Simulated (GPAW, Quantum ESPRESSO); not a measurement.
The Ti L₃ edge of atom 3 in TiSe2 (P-3m1), with 6 Se at 2.55 Å (octahedral, site symmetry -3m), was computed in 2 ways: excited-electron core hole (neutral cell) and no core hole. Program and functional: GPAW, PBE, Gaussian full width 0.9 eV up to 4 eV, rising linearly to 3.5 eV at 25 eV; cells of 3 and 12 atoms (the run without a hole in the smaller).

Each run is counted from its own lowest empty level or Fermi level and scaled to a mean of 1 over its first 20 eV.

| E (eV) | run 1 | run 2 |
| --- | --- | --- |
| -2.0 | 0.00 | 0.00 |
| -1.5 | 0.00 | 0.00 |
| -1.0 | 0.01 | 0.03 |
| -0.5 | 0.14 | 0.78 |
| 0.0 | 1.01 | 4.52 |
| 0.5 | 2.63 | 6.98 |
| 1.0 | 4.44 | 5.26 |
| 1.5 | 6.17 | 3.52 |
| 2.0 | 3.60 | 3.95 |
| 2.5 | 2.59 | 4.42 |
| 3.0 | 3.99 | 2.07 |
| 3.5 | 3.40 | 0.59 |
| 4.0 | 1.25 | 0.15 |
| 4.5 | 0.15 | 0.02 |
| 5.0 | 0.02 | 0.01 |
| 5.5 | 0.05 | 0.05 |
| 6.0 | 0.13 | 0.12 |
| 6.5 | 0.22 | 0.22 |
| 7.0 | 0.32 | 0.32 |
| 7.5 | 0.41 | 0.41 |
| 8.0 | 0.48 | 0.48 |
| 8.5 | 0.56 | 0.57 |
| 9.0 | 0.63 | 0.61 |
| 9.5 | 0.60 | 0.55 |
| 10.0 | 0.51 | 0.46 |
| 10.5 | 0.46 | 0.41 |
| 11.0 | 0.45 | 0.41 |
| 11.5 | 0.45 | 0.42 |
| 12.0 | 0.44 | 0.40 |
| 12.5 | 0.40 | 0.37 |
| 13.0 | 0.35 | 0.33 |
| 13.5 | 0.32 | 0.30 |
| 14.0 | 0.30 | 0.29 |
| 14.5 | 0.30 | 0.29 |
| 15.0 | 0.30 | 0.30 |
| 15.5 | 0.32 | 0.33 |
| 16.0 | 0.35 | 0.35 |
| 16.5 | 0.36 | 0.36 |
| 17.0 | 0.37 | 0.37 |
| 17.5 | 0.37 | 0.37 |
| 18.0 | 0.37 | 0.36 |
| 18.5 | 0.36 | 0.36 |
| 19.0 | 0.36 | 0.36 |
| 19.5 | 0.36 | 0.36 |
| 20.0 | 0.37 | 0.37 |
| 20.5 | 0.37 | 0.36 |
| 21.0 | 0.36 | 0.36 |
| 21.5 | 0.35 | 0.35 |
| 22.0 | 0.33 | 0.34 |
| 22.5 | 0.32 | 0.33 |
| 23.0 | 0.32 | 0.33 |
| 23.5 | 0.32 | 0.33 |
| 24.0 | 0.33 | 0.33 |
| 24.5 | 0.33 | 0.34 |
| 25.0 | 0.33 | 0.34 |
| 25.5 | 0.34 | 0.35 |
| 26.0 | 0.34 | 0.35 |
| 26.5 | 0.34 | 0.35 |
| 27.0 | 0.34 | 0.35 |
| 27.5 | 0.35 | 0.35 |
| 28.0 | 0.35 | 0.35 |
| 28.5 | 0.35 | 0.35 |
| 29.0 | 0.35 | 0.36 |
| 29.5 | 0.35 | 0.36 |
| 30.0 | 0.35 | 0.36 |
| 30.5 | 0.35 | 0.36 |
| 31.0 | 0.35 | 0.36 |
| 31.5 | 0.36 | 0.36 |
| 32.0 | 0.36 | 0.37 |

Question: Which run is which?

Run 1: no core hole (area from −2 to 6 eV 14.8, main maxima 1.5 eV (6.17), 3.1 eV (4.09) and 9.1 eV (0.64)). Run 2: excited-electron core hole (neutral cell) (area from −2 to 6 eV 16.2, main maxima 0.5 eV (6.98), 2.3 eV (4.61) and 8.9 eV (0.61)). With each curve scaled to its own mean, the area from −2 to 6 eV with the hole is 16.2 against 14.8, and the centre of weight from −1 to 20 eV moves by -0.8 eV (first and strongest maxima below 20 eV: 1.5 eV (6.17), 3.1 eV (4.09) and 9.1 eV (0.64) without the hole, 0.5 eV (6.98), 2.3 eV (4.61) and 8.9 eV (0.61) with it); the shape changes all the same, by 68 % r.m.s.

Wall times of the underlying runs (GPAW, PBE, TiSe2, cutoff 500 eV), all on 4 MPI ranks of Arm Neoverse V1, shared host:

| run | atoms | k-mesh | spectrum's k-mesh | empty bands | core hole | wall time |
| --- | --- | --- | --- | --- | --- | --- |
| SCF | 3 | 8×8×4 | – | – | – | 9.6 s |
| core-level spectrum | 3 | 11×11×6 | 9×9×5 | 47 | – | 34 s |
| core-level spectrum | 12 | 4×4×4 | 5×5×5 | 177 | XCH | 12 min |

[Hosts, paths, dates, database ids (printed as entryN), source tags and the programs' standing remarks are cut or masked in the printed files.]

[Lists of maxima count a maximum above −3 eV only where it reaches 4 % of the highest in the window and stands out from its surroundings by 2 % of it (1.5 % where it reaches 55 %); shoulders and weaker maxima are passed over, and of the rest the first, up to two pre-edge ones and the few strongest are named.]

[This study's Quantum ESPRESSO runs used version 7.5.]
